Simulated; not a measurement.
# C_i (4-fold void) in SiC (P6_3mc), charge −3, part 2 of 2

How does the lattice of SiC (P6_3mc) respond to C_i (4-fold void) at charge −3, and which states lie at the filling edge? The model is a cell of 108 host atoms with 1 C put in.

Plane-wave PAW DFT, r2SCAN; relaxation and single points of a defect supercell at fixed charge in a uniform background.

So far: The starting structure; Relaxation, r2SCAN.

### Step 2. Relaxation, r2SCAN (continued)

Level of this step: plane-wave PAW DFT, r2SCAN; relaxation of all atoms of a defect supercell at fixed charge in a uniform background; PAW set soft_1.

Step by step:

```
step  energy less that of the first step (eV)  largest force component (eV/Å)
   1                                   0.0000                          3.2767
   2                                  -3.3403                          2.0470
   3                                  -5.0179                          0.8107
   4                                  -5.1475                          0.2284
   5                                  -5.1267                          0.8702
   6                                  -5.1756                          0.1784
   7                                  -5.2138                          0.8955
   8                                  -5.2198                          0.7684
   9                                  -5.2693                          0.2457
  10                                  -5.2685                          0.2094
  11                                  -5.2774                          0.0696
  12                                  -5.2790                          0.0605
  13                                  -5.2799                          0.0661
  14                                  -5.2813                          0.0454
  15                                  -5.2818                          0.0272
  16                                  -5.2820                          0.0126
```

Relaxation steps 5, 10 were tried and not accepted.

The atoms that moved most (Å, from the sites as typed, ahead of the random displacement, the mean shift of all atoms taken out):

```
 atom      dx      dy      dz  length
 C106   0.145   0.104   0.161   0.240
  C70  -0.149   0.107   0.154   0.240
  C60  -0.136  -0.105  -0.152   0.229
  C96   0.135  -0.108  -0.137   0.220
 Si52   0.048   0.115  -0.067   0.141
 Si88  -0.044   0.108  -0.065   0.133
Si102   0.004  -0.100   0.068   0.121
Si100   0.000  -0.073   0.080   0.108
```

The largest force component ends at 0.0126 eV/Å, within the tolerance of 0.02 eV/Å. The energy fell by 5.28 eV, counted from the randomly displaced start.

Neighbours of C109 at the end:

```
 atom  distance (Å)
Si100         1.779
Si102         1.800
 Si52         1.820
 Si88         1.831
 C108         2.178
  C58         2.332
  C70         2.398
 C106         2.401
  C96         2.417
  C60         2.422
```

### Step 3. Single point

Defect states can disperse in a cell of this size, so the energy is taken again at a 2×2×2 shifted mesh, on the relaxed structure. This run also reports how far each state near the gap is spread, and the spin density at the nuclei.

The sampling is now a 2×2×2 shifted mesh.

File qm3_M1.point/input.yaml:

```yaml
crystal:
  checkpoint: "../qm3_M1.relax.run"
  host: checkpoint
total_charge: -3
basis:
  ecutwfc: 500
  xc_grid: 2
hamiltonian:
  xc: r2scan
  pseudopotentials: { kind: paw, paw: { folder: soft_1 } }
kpoints:
  mp_grid: { grid: [2, 2, 2], shift: [0.5, 0.5, 0.5] }
magnetization:
  spin_polarized: true
  initial_magnetization: 1
  spin_locking: { lock_magnetization: hard }
scf:
  occupations: { method: fermi_dirac, width: 0.01 }
  max_iter: 100
output:
  forces: true
  eigenvalues: true
  charged_corrections:
    epsilon: [7.09, 7.09, 7.35]
    static_epsilon: [10.43, 10.43, 10.95]
    defect_position: [0.666667, 0.666667, 0.124613]
  eigenstates: { localisation: true }
  populations: true
  efg: {}
checkpoint:
  read: "../qm3_M1.relax.run"
  write: "../qm3_M1.point.run"
  compress: false
  write_wavefunctions: false
  write_every: 100000
```

Launch:

```sh
dft run input.yaml --threads 4 --pin off --max-ram 15073MiB --backend cpu --events-out ev --progress --plain --runs-dir out
```

Numbers of over 12 decimals in the logs are rounded to 6 here.

The log of the run:

```text
[...]
crystal.checkpoint: the structure is that of <dir>, a `relax` run, at its step 16: its result, under r2scan at a charge of -3 e; 109 atoms read, 0 with a starting moment; crystal.structure_sha256 for this input is
[...]
Crystal: 109 atoms, lattice volume = 1116.095 Å³
Basis set: ecut = 500 eV, 28399 PW (Γ), exchange–correlation on 144×144×240 points (8 copies of the dense FFT grid, shifted against one another)
Bands: 329, of which v1, the nominal top of the filled ones, is band 220 counted from 1 (219 counted from 0)
Symmetry: 1 space group operations
[...]
k-points: 4 of 8 (time reversal used)
[...]
Stability of the state it starts from, as read at its close in the collinear treatment: not read, because the mixer in use, unlike msr1, does not test its closes by its own steps (another_mixer); its run was given moments
Starting moments: Σ|m| = 1 μB on 109 of 109 sites; this step starts from the density that it was given
[...]
SCF iter   1: F=—  HF=-48339.050377 eV  |F-HF|=—  |Δ(HF+E_count)|=         —  Δρ=2.14e-3 (↑2.14e-3 ↓1.52e-3)  dr2=2.12e-1  dr2_τ=2.10e-3  dr2_m=6.97e-3  M=1.000 μB ∫|m|=1.146 μB  β_m=1.20  ethr=4.78e-5  ⟨swp⟩=7.5  Hψ=19511  notcnv=0
[...]
spin=Collinear: Kerker preconditioning applied to the charge; magnetization (m = ρ↑ − ρ↓) channel mixes plain (no charge-response kernel on spin).
SCF iter   2: F=—  HF=-48339.057616 eV  |F-HF|=—  |Δ(HF+E_count)|=   7.24e-3  Δρ=1.72e-3 (↑1.72e-3 ↓1.21e-3)  dr2=2.82e-1  dr2_τ=4.33e-4  dr2_m=2.42e-3  M=1.000 μB ∫|m|=1.135 μB  β_m=1.20  ethr=4.78e-5  ⟨swp⟩=2.9  Hψ=5137  notcnv=0  κ⁻¹=1.0e0(r=1)
[...]
SCF iter  14: F=-48339.050884 eV  HF=-48339.050884 eV  |F-HF|=8.37e-10  |Δ(HF+E_count)|=  2.40e-10  Δρ=4.64e-7 (↑4.64e-7 ↓4.14e-7)  dr2=6.11e-9  dr2_τ=2.90e-11  dr2_m=1.27e-10  M=1.000 μB ∫|m|=1.133 μB  ethr=7.58e-12  ⟨swp⟩=3.0  Hψ=5745  notcnv=0
SCF 1 converged in 14 iterations: F = -48339.050884 eV  dr2 = 6.11e-9
[...]
this state was not tested for a lower state beside it, because the mixer in use, unlike msr1, does not test its closes by its own steps (another_mixer; see scf.mixing.algorithm and scf.lower_state_search)
SCF converged after 14 iterations
Magnetization: 1.0000 μB (220.0000 up, 219.0000 down)
Absolute magnetization: 1.1358 μB (∫|ρ↑−ρ↓|, with the PAW one-centre terms)
[...]
Per-site moments (μB) at R_I (Å): [(0.000516909, 0.770929), (0.000730656, 0.777051), (0.00113192, 0.774519), [... 106 left out ...]
Free energy (F): -48339.050884 eV
[...]
Internal energy: -48339.046562 eV  (E = F + TS)
E sigma→0 (E₀):  -48339.048723 eV
Entropy (-TS):   -0.004322 eV (-0.040 meV/atom)
Fermi energy:    11.879648 (↑ 11.881263, ↓ 11.659788) eV
[...]
--- Forces (eV/Å), atoms counted from 1 ---
  atom   1  Si     0.04064776    -0.02086470     0.03755826
  atom   2  Si    -0.01800862    -0.00291611     0.00597331
  [... 49 atoms left out ...]
  atom  52  Si    -0.28960690    -0.05384340    -0.01221864
  [... 5 atoms left out ...]
  atom  58  C      0.01186039     0.13280395    -0.29393348
  [... 1 atom left out ...]
  atom  60  C      0.10627357    -0.12519885     0.10602916
  [... 27 atoms left out ...]
  atom  88  Si     0.14928737     0.05172682     0.01719124
  [... 7 atoms left out ...]
  atom  96  C      0.13944648    -0.08185083    -0.13150170
  [... 3 atoms left out ...]
  atom 100  Si     0.00249798     0.22818470     0.23015054
  [... 1 atom left out ...]
  atom 102  Si    -0.02337849    -0.12372141    -0.13545020
  [... 3 atoms left out ...]
  atom 106  C      0.02954066     0.01533440    -0.14906976
  [... 1 atom left out ...]
  atom 108  C      0.13306916    -0.29111808     0.23191041
  atom 109  C      0.06622667     0.01536332    -0.15139066
  max |Σ_I F_I| component: 3.82e-2 eV/Å
--- PAW observables at the nuclei: V_zz in 10²¹ V/m², potentials from the cell's mean, atoms counted from 1 ---
  [... 102 lines on atoms farther from the defect left out ...]
  atom  52  Si V_zz =    -4.500700   η = 0.2704   by run symmetry: allowed
            electrostatic potential = -1361.988743 V   contact ρ = 12849.674245 e/Å³   contact ρ_s (e/Å³): all electrons +0.034774, valence +0.038967
  [... 10 lines on atoms farther from the defect left out ...]
  atom  58  C  V_zz =    +0.450449   η = 0.6345   by run symmetry: allowed
[...]
atom  60  C  V_zz =    +1.110788   η = 0.9089   by run symmetry: allowed
[...]
atom  88  Si V_zz =    -4.268461   η = 0.2935   by run symmetry: allowed
[...]
atom  96  C  V_zz =    +1.041958   η = 0.9034   by run symmetry: allowed
[...]
atom 100  Si V_zz =    -6.132305   η = 0.5051   by run symmetry: allowed
[...]
atom 102  Si V_zz =    -4.189109   η = 0.5104   by run symmetry: allowed
[...]
atom 106  C  V_zz =    +1.025958   η = 0.9622   by run symmetry: allowed
[...]
atom 108  C  V_zz =    +1.315325   η = 0.5372   by run symmetry: allowed
[...]
atom 109  C  V_zz =    +5.457552   η = 0.1665   by run symmetry: allowed
[...]
F Makov-Payne    = n/a  (the rows are of the electrons' constant alone; dft place-levels tells what screens the charge)
[...]
--- Band table (eV; the first three rows and the last of 8) ---
[...]
[... further k-points left out ...]
--- Löwdin populations: 109 sites ---
  site symbol       q [e]    m [muB]
     0     Si      2.9499     0.0028
     1     Si      2.9488     0.0021
  [... 49 atoms left out ...]
    51     Si      2.9457     0.0032
  [... 5 atoms left out ...]
    57      C      4.9342     0.0749
  [... 1 atom left out ...]
    59      C      4.9969     0.0053
  [... 27 atoms left out ...]
    87     Si      2.9480     0.0024
  [... 7 atoms left out ...]
    95      C      4.9929     0.0072
  [... 3 atoms left out ...]
    99     Si      2.9392     0.0007
  [... 1 atom left out ...]
   101     Si      2.9349     0.0047
  [... 3 atoms left out ...]
   105      C      4.9862     0.0039
  [... 1 atom left out ...]
   107      C      4.8984     0.1199
   108      C      4.9206     0.3548
  spilling = 0.010959 (of n_electrons = 439.000000)
```

The job ended after 8.8 min (4 threads of Arm Neoverse V2, shared host; peak memory 9.2 GiB).

The column dr2 measures how far the density is from self-consistency, as an energy; F and HF (Harris–Foulkes) agree once it is small.

Under r2SCAN at a 2×2×2 shifted mesh the largest force component on this structure is 0.29 eV/Å, so it isn't at rest in these settings.

States next to the filling edge at the first k-point, on the run's own zero (eigenstates.tsv). The participation number counts the atoms that a state is spread over, of 109; bands count from 0.

```
spin  band  energy (eV)  occupation  participation  largest share on  share
down   213        9.086        1.00           60.0               C82   0.05
down   214        9.228        1.00           40.6               C60   0.07
down   215        9.357        1.00           36.3              C106   0.07
down   216        9.488        1.00           25.9               C94   0.09
down   217       11.329        1.00            9.2              C109   0.29
down   218       11.411        1.00            9.6              C109   0.28
down   219       12.161        0.00           61.3               Si3   0.03
down   220       12.236        0.00           63.0              Si27   0.03
down   221       12.576        0.00           30.2              C109   0.14
down   222       12.810        0.00           95.0               Si4   0.02
down   223       12.993        0.00           48.3              C109   0.09
  up   214        9.200        1.00           39.4              C103   0.08
  up   215        9.261        1.00           29.9               C22   0.07
  up   216        9.409        1.00           32.5               C94   0.11
  up   217       11.217        1.00            9.3              C109   0.28
  up   218       11.303        1.00            9.4              C109   0.28
  up   219       11.879        0.56            9.5              C109   0.27
  up   220       12.155        0.00           65.9               Si3   0.03
  up   221       12.225        0.00           61.4              Si27   0.03
  up   222       12.773        0.00           73.3               Si4   0.03
  up   223       12.862        0.00           98.6              Si63   0.02
  up   224       13.030        0.00           84.1              Si76   0.02
```

Löwdin populations of the atoms near the centre, and their excess over far atoms of the same element, which can also hold differences between inequivalent host sites (the log counts sites from 0):

```
 atom  distance from the centre (Å)  electrons  excess
 C109                          0.09      4.921  -0.072
 Si52                          1.78      2.946  -0.015
 Si88                          1.78      2.948  -0.013
Si102                          1.82      2.935  -0.026
Si100                          1.85      2.939  -0.022
  C58                          2.25      4.934  -0.058
 C108                          2.26      4.898  -0.094
  C96                          2.39      4.993   0.000
```

The largest moments in the atoms' spheres: C109 0.22, C108 0.07, C58 0.05, Si102 0.01, Si52 0.01, Si88 0.01 μB.

Isotropic hyperfine couplings from the contact spin densities (Fermi contact term with core polarisation, no dipolar part), the largest:

```
atom  isotope  distance from the centre (Å)  contact spin density (e/Å³)  A (MHz)
C108      13C                          2.26                        0.808    134.6
 C58      13C                          2.25                        0.555     92.4
C109      13C                          0.09                        0.329     54.7
C103      13C                          3.79                       0.0785     13.1
 C22      13C                          3.75                       0.0614     10.2
 C82      13C                          3.78                       0.0590      9.8
 C79      13C                          4.87                       0.0580      9.7
  C7      13C                          4.88                       0.0557      9.3
 C36      13C                          3.75                       0.0493      8.2
Si61     29Si                          5.66                       0.0585     -7.7
```

From the caveats of place-levels on the r2SCAN run of this state at a 2×2×2 shifted mesh, each cut to its opening words:

- charge −3 (1 μB): it parts from the run at its places by a charge that spreads by about 1.7 Å along one vector (1.4 Å or more is wide), by its potential at epsilon [7.09, 7.09, [...]
- charge −3 (1 μB): a band-filling correction moves a carrier to the host's band edge, which changes its energy by -0.609 eV
- charge −3 (1 μB): its sublattices stand up to 0.0291 Å off the host's, which by the two runs' forces adds about +0.02 eV to its energy against the host's, and moves the band [...]
- charge −3 (1 μB): flagged: stability check not made

### Step 4. Summary of results

- charge: −3
- total moment: 1.00 μB, locked in the input
- energy gained in the first finished relaxation of this state as set up: 5.28 eV, from the start as set up
- largest displacement from the places given at the start: 0.24 Å
- neighbours of C109: Si 1.78, Si 1.80, Si 1.82, Si 1.83, C 2.18, C 2.33 Å
- states at the filling edge: filled in part

In words: At charge −3 the cell relaxes by 5.28 eV from its start (a figure that depends in part on that start) in its first finished relaxation; after the last one (r2SCAN) atoms stand up to 0.24 Å from the places given at the start. place-levels (r2SCAN) holds charge −3 at 1 μB, and puts (−2/−3) at 3.50 eV (with band filling) (no change of the lowest state) above the valence top, with a gap of 2.37 eV. The energy fell by 5.282 eV from the randomly displaced start; against the sites as typed, C106 ends farthest off, by 0.24 Å, once the mean shift is taken out. Against a neutral run at the same places, place-levels reads the difference in charge as wide (1.72 Å where it is widest against the cell, wide from 1.39 Å); the carrier so read can be that of either run. Under r2SCAN at a 2×2×2 shifted mesh, some levels at the filling edge are filled in part, under a smearing of 0.01 eV. Under r2SCAN at a 2×2×2 shifted mesh, the place-levels run that reads this state adds a band-filling term of -0.61 eV, which it does where it finds carriers beyond a band edge of the host. Limits: r2SCAN makes the gap too small and tends to spread out bound carriers; force components of up to 0.29 eV/Å remain in a run at the final settings.

[Logs are printed without paths, hosts, clocks, repeated set-up lines and the standing remarks that a program may print on its own settings, such as how far it seeks lower states.]

[Hosts, paths, dates, database ids (printed as entryN), source tags and the programs' standing remarks are cut or masked in the printed files.]

[A defect's name tells the site on which it was built; relaxed atoms can leave that site.]

[For some hosts the program warned that the k-mesh of the response run may be too coarse for force constants and the static dielectric constant; such warnings are not shown here.]
